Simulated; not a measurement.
# Charge state 0 of V_B-H in B (R-3m), part 3 of 3

Aim: the structure, spin and electronic states of V_B-H in B (R-3m) with charge 0. The model is a cell of 96 host atoms with 1 B taken out and 1 H put in.

Plane-wave PAW DFT, PBEsol; relaxation and single points of a defect supercell.

So far. Step 2 (Relaxation, PBEsol): Among the atoms that came to bonding distance: B52–H96 1.33 Å (from 1.67); B80–B79 1.75 Å (from 1.99).

### 4. A variation

Level of this step: plane-wave PAW DFT, PBEsol; relaxation of a defect supercell at fixed charge, one choice changed; PAW set soft_1.

The first relaxation is repeated from another random start, with a change in its input.

File q0_M2.try0/input.yaml:

```yaml
crystal:
  lattice:
    - [4.87628785, 2.8153261, 8.33286617]
    - [-4.87628785, 2.8153261, 8.33286617]
    - [0.0, -5.63065221, 8.33286617]
  atoms:
    - { symbol: B, position: [0.00530857, 0.32691151, 0.00530857] }
    - { symbol: B, position: [0.00530857, 0.00530857, 0.32691151] }
[... 26 atom lines left out ...]
    - { symbol: B, position: [0.49469143, 0.67308849, 0.49469143] }
[... 5 atom lines left out ...]
    - { symbol: B, position: [0.38920583, 0.68509594, 0.38920583] }
    - { symbol: B, position: [0.38920583, 0.88920583, 0.18509594] }
[... 2 atom lines left out ...]
    - { symbol: B, position: [0.32691151, 0.50530857, 0.50530857] }
[... 12 atom lines left out ...]
    - { symbol: B, position: [0.67308849, 0.49469143, 0.49469143] }
[... 5 atom lines left out ...]
    - { symbol: B, position: [0.68509594, 0.38920583, 0.38920583] }
[... 1 atom line left out ...]
    - { symbol: B, position: [0.88920583, 0.38920583, 0.18509594] }
    - { symbol: B, position: [0.50530857, 0.32691151, 0.50530857] }
[... 12 atom lines left out ...]
    - { symbol: B, position: [0.50530857, 0.50530857, 0.32691151] }
[... 4 atom lines left out ...]
    - { symbol: B, position: [0.61079417, 0.81490406, 0.11079417] }
    - { symbol: B, position: [0.81490406, 0.61079417, 0.11079417] }
[... 15 atom lines left out ...]
    - { symbol: H, position: [0.621658, 0.576331, 0.327193] }
  host:
    repeats: [2, 2, 2]
    atoms:
      - { symbol: B, position: [0.01061714, 0.65382302, 0.01061714] }
      - { symbol: B, position: [0.01061714, 0.01061714, 0.65382302] }
      # ... 10 more atoms of the perfect host
basis:
  ecutwfc: 420
  xc_grid: 2
hamiltonian:
  xc: pbesol
  pseudopotentials: { kind: paw, paw: { folder: soft_1 }, xc_functional: pbe }
kpoints:
  mp_grid: { grid: [1, 1, 1], shift: [0.25, 0.25, 0.25] }
magnetization:
  spin_polarized: true
  initial_magnetization: 4
  spin_locking: { lock_magnetization: hard }
scf:
  occupations: { method: fixed }
  max_iter: 80
output:
  forces: true
  charged_corrections:
    epsilon: [10.4, 10.4, 7.74]
    static_epsilon: [10.58, 10.58, 7.78]
    defect_position: [0.610794, 0.610794, 0.314904]
relax:
  f_tol: 0.02
  max_steps: 40
  random_displacement: { amplitude: 0.05, seed: 5796 }
```

The run is started by

```sh
dft run input.yaml --threads 4 --pin off --max-ram 7536MiB --backend cpu --events-out ev --progress --plain --runs-dir out
```

Numbers of over 12 decimals in the logs are rounded to 6 here.

Log:

```text
[...]
Crystal: 96 atoms, lattice volume = 686.379 Å³
Basis set: ecut = 420 eV, 13449 PW (Γ), exchange–correlation on 144×144×144 points (8 copies of the dense FFT grid, shifted against one another)
Bands: 241, of which v1, the nominal top of the filled ones, is band 143 counted from 1 (142 counted from 0)
Symmetry: 1 space group operations
k-points: 1
[...]
Starting moments: Σ|m| = 4 μB on 96 of 96 sites
[...]
SCF iter   1: F=—  HF=-14543.918613 eV  |F-HF|=—  |Δ(HF+E_count)|=         —  Δρ=4.73e-2 (↑4.73e-2 ↓4.73e-2)  dr2=9.28e1  dr2_m=1.16e-1  M=4.000 μB ∫|m|=4.000 μB  β_m=0.30  ethr=3.10e-3  ⟨swp⟩=4.0  Hψ=1974  notcnv=0  defer=186
[...]
SCF iter   9: F=-14510.578560 eV  HF=-14510.578561 eV  |F-HF|=7.40e-7  |Δ(HF+E_count)|=   2.22e-6  Δρ=3.90e-6 (↑3.90e-6 ↓3.47e-6)  dr2=1.13e-6  dr2_m=9.40e-9  M=4.000 μB ∫|m|=4.077 μB  ethr=1.97e-9  ⟨swp⟩=3.0  Hψ=981  notcnv=0
SCF 1 converged in 9 iterations: F = -14510.578560 eV  dr2 = 1.13e-6
[...]
relax step   1: F+E_penalty+E_count = -14510.57856036 eV  Δ(F+E_penalty+E_count) = +0.000e0 eV  max|allowed force component| = 2.244e0 eV/Å  Δτ_max = 0.0000 Å  (9 SCF iters, dr2 threshold 1.00e-5 eV, accepted)
[...]
relax step   2: F+E_penalty+E_count = -14512.94152368 eV  Δ(F+E_penalty+E_count) = -2.363e0 eV  max|allowed force component| = 1.224e0 eV/Å  Δτ_max = 0.0948 Å  (6 SCF iters, dr2 threshold 1.00e-4 eV, accepted)
[...]
relax step   5: F+E_penalty+E_count = -14514.18941534 eV  Δ(F+E_penalty+E_count) = -8.828e-2 eV  max|allowed force component| = 3.397e-1 eV/Å  Δτ_max = 0.2000 Å  (6 SCF iters, dr2 threshold 2.80e-5 eV, accepted)
[...]
relax step   9: F+E_penalty+E_count = -14514.25607765 eV  Δ(F+E_penalty+E_count) = -6.103e-4 eV  max|allowed force component| = 1.576e-2 eV/Å  Δτ_max = 0.0129 Å  (6 SCF iters, accepted)
NSCF: frozen V_eff on 1 k-points
[...]
SCF converged after 6 iterations
[...]
Magnetization: 4.0000 μB (145.0000 up, 141.0000 down)
Absolute magnetization: 4.0798 μB (∫|ρ↑−ρ↓|, with the PAW one-centre terms)
[...]
Per-site moments (μB) at R_I (Å): [(0.00610477, 0.686640), (0.00521127, 0.687211), (0.00686606, 0.687270), [... 93 left out ...]
Free energy (F): -14514.256078 eV
[...]
Internal energy: -14514.256078 eV  (E = F + TS)
E sigma→0 (E₀):  -14514.256078 eV
Fermi energy:    9.672871 (↑ 10.308939, ↓ 8.321982) eV
[...]
--- Forces (eV/Å), atoms counted from 1 ---
  atom   1  B     -0.00179368     0.00155297     0.01021665
  atom   2  B      0.00023933    -0.00503210     0.00041857
  [... 26 atoms left out ...]
  atom  29  B     -0.00300104     0.00660612     0.00840634
  [... 5 atoms left out ...]
  atom  35  B      0.00538393     0.00131254     0.00474321
  atom  36  B     -0.00408648    -0.00107646    -0.00286310
  [... 15 atoms left out ...]
  atom  52  B     -0.00081429     0.00395325     0.01575860
  [... 5 atoms left out ...]
  atom  58  B     -0.00085334     0.00612190     0.00580741
  [... 1 atom left out ...]
  atom  60  B     -0.00140833     0.00262472    -0.00111813
  [... 13 atoms left out ...]
  atom  74  B      0.00386289     0.00707715     0.00398755
  [... 4 atoms left out ...]
  atom  79  B     -0.00681943    -0.00483789     0.00018928
  atom  80  B      0.00634208    -0.00404300     0.00331708
  [... 15 atoms left out ...]
  atom  96  H      0.01018383     0.00708511    -0.01012053
  max |Σ_I F_I| component: 6.14e-6 eV/Å
--- Band table (eV) ---
[...]
--- Relaxed structure (9 steps of the walk, 9 accepted, 0 SCFs on fresh bases) ---
  F+E_penalty+E_count = -14514.25607765 eV   max|allowed force component| = 1.576e-2 eV/Å
  atoms:
    - { symbol: B, position: [0.000529, 0.329209, 0.007546] }
    - { symbol: B, position: [0.004627, 0.005811, 0.326156] }
    [... 26 atoms left out ...]
    - { symbol: B, position: [0.485215, 0.671571, 0.503904] }
    [... 5 atoms left out ...]
    - { symbol: B, position: [0.380167, 0.690654, 0.393223] }
    - { symbol: B, position: [0.401108, 0.874170, 0.190285] }
    [... 15 atoms left out ...]
    - { symbol: B, position: [0.669543, 0.486560, 0.509257] }
    [... 5 atoms left out ...]
    - { symbol: B, position: [0.687558, 0.382388, 0.392631] }
    [... 1 atom left out ...]
    - { symbol: B, position: [0.877436, 0.400478, 0.185779] }
    [... 13 atoms left out ...]
    - { symbol: B, position: [0.498974, 0.503909, 0.330925] }
    [... 4 atoms left out ...]
    - { symbol: B, position: [0.627867, 0.806484, 0.104413] }
    - { symbol: B, position: [0.808408, 0.628352, 0.101337] }
    [... 15 atoms left out ...]
    - { symbol: H, position: [0.652383, 0.549248, 0.363198] }
```

The job ended after 2.4 min (4 threads of Arm Neoverse V1, shared host; peak memory 1.9 GiB; 9.3 min of CPU time).

The change under test: higher spin. Keys that steer the run, such as step limits, occupations and the start, can differ too, as the input shows.

Step by step:

| step | energy less that of the first step (eV) | largest force component (eV/Å) |
| --- | --- | --- |
| 1 | 0.0000 | 2.2436 |
| 2 | -2.3630 | 1.2237 |
| 3 | -3.4469 | 0.5375 |
| 4 | -3.5226 | 0.3807 |
| 5 | -3.6109 | 0.3397 |
| 6 | -3.6178 | 0.8183 |
| 7 | -3.6732 | 0.0777 |
| 8 | -3.6769 | 0.0327 |
| 9 | -3.6775 | 0.0158 |

The atoms that moved most (Å, from the sites as typed, ahead of the random displacement, the mean shift of all atoms taken out):

| atom | dx | dy | dz | length |
| --- | --- | --- | --- | --- |
| H96 | 0.282 | -0.191 | 0.334 | 0.477 |
| B80 | -0.117 | 0.086 | 0.017 | 0.146 |
| B79 | 0.125 | 0.061 | 0.022 | 0.141 |
| B36 | 0.132 | -0.037 | 0.020 | 0.139 |
| B52 | 0.023 | -0.114 | 0.027 | 0.119 |
| B60 | -0.112 | -0.004 | 0.005 | 0.112 |
| B29 | -0.038 | -0.082 | -0.012 | 0.091 |
| B35 | -0.071 | -0.031 | 0.008 | 0.078 |

With the change (higher spin) the relaxation ends 1.488 eV above the first.

From the caveats of place-levels on the PBEsol run of this state at a 2×2×2 shifted mesh, each cut to its opening words:

- charge 0 (2 μB): its sublattices stand up to 0.0078 Å off the host's, which by the two runs' forces adds about -0.05 eV to its energy against the host's, and moves the band [...]
- charge 0 (2 μB): its moments are held at its close (magnetization.spin_locking), by a field of 0.431 eV a Bohr magneton, and its energy and levels are of the state that this [...]

The relaxation ends 38 meV an atom lower than the displaced start, with a largest force component of 0.016 eV/Å.

### 5. Summary of results

| Item | Value |
| --- | --- |
| charge | 0 |
| total moment | 2.00 μB, locked in the input |
| energy over the lowest state of this charge, uncorrected | 0.29 eV |
| energy gained in the first finished relaxation of this state as set up | 3.15 eV, from the start as set up |
| largest displacement from the places given at the start | 0.49 Å |
| atoms nearest to the centre | H 0.67, B 1.83, B 1.83, B 1.84, B 1.87, B 1.90 Å |
| states at the filling edge | filled in part |

**Reading.** At charge 0 the cell relaxes by 3.15 eV from its start (a figure that depends in part on that start) in its first finished relaxation; after the last one (PBEsol) atoms stand up to 0.49 Å from the places given at the start. place-levels (PBEsol) holds charge 0 at 0 μB (lowest) and 2 μB (0.29 eV over the lowest). Another run of this charge, with another spin or start, lies 0.29 eV lower under PBEsol at a 2×2×2 shifted mesh, so this is not the ground state. The energy fell by 3.149 eV from the randomly displaced start; against the sites as typed, H96 ends farthest off, by 0.49 Å, once the mean shift is taken out. Under PBEsol at a 2×2×2 shifted mesh, some levels at the filling edge are filled in part, under a smearing of 0.01 eV. With the change (higher spin) the relaxation ends 1.488 eV above the first. What this leaves open: PBEsol makes the gap too small and tends to spread out bound carriers; force components of up to 0.28 eV/Å remain in a run at the final settings.

[Logs are printed without paths, hosts, clocks, repeated set-up lines and the standing remarks that a program may print on its own settings, such as how far it seeks lower states.]

[Hosts, paths, dates, database ids (printed as entryN), source tags and the programs' standing remarks are cut or masked in the printed files.]

[A defect's name tells the site on which it was built; relaxed atoms can leave that site.]

[For some hosts the program warned that the k-mesh of the response run may be too coarse for force constants and the static dielectric constant; such warnings are not shown here.]
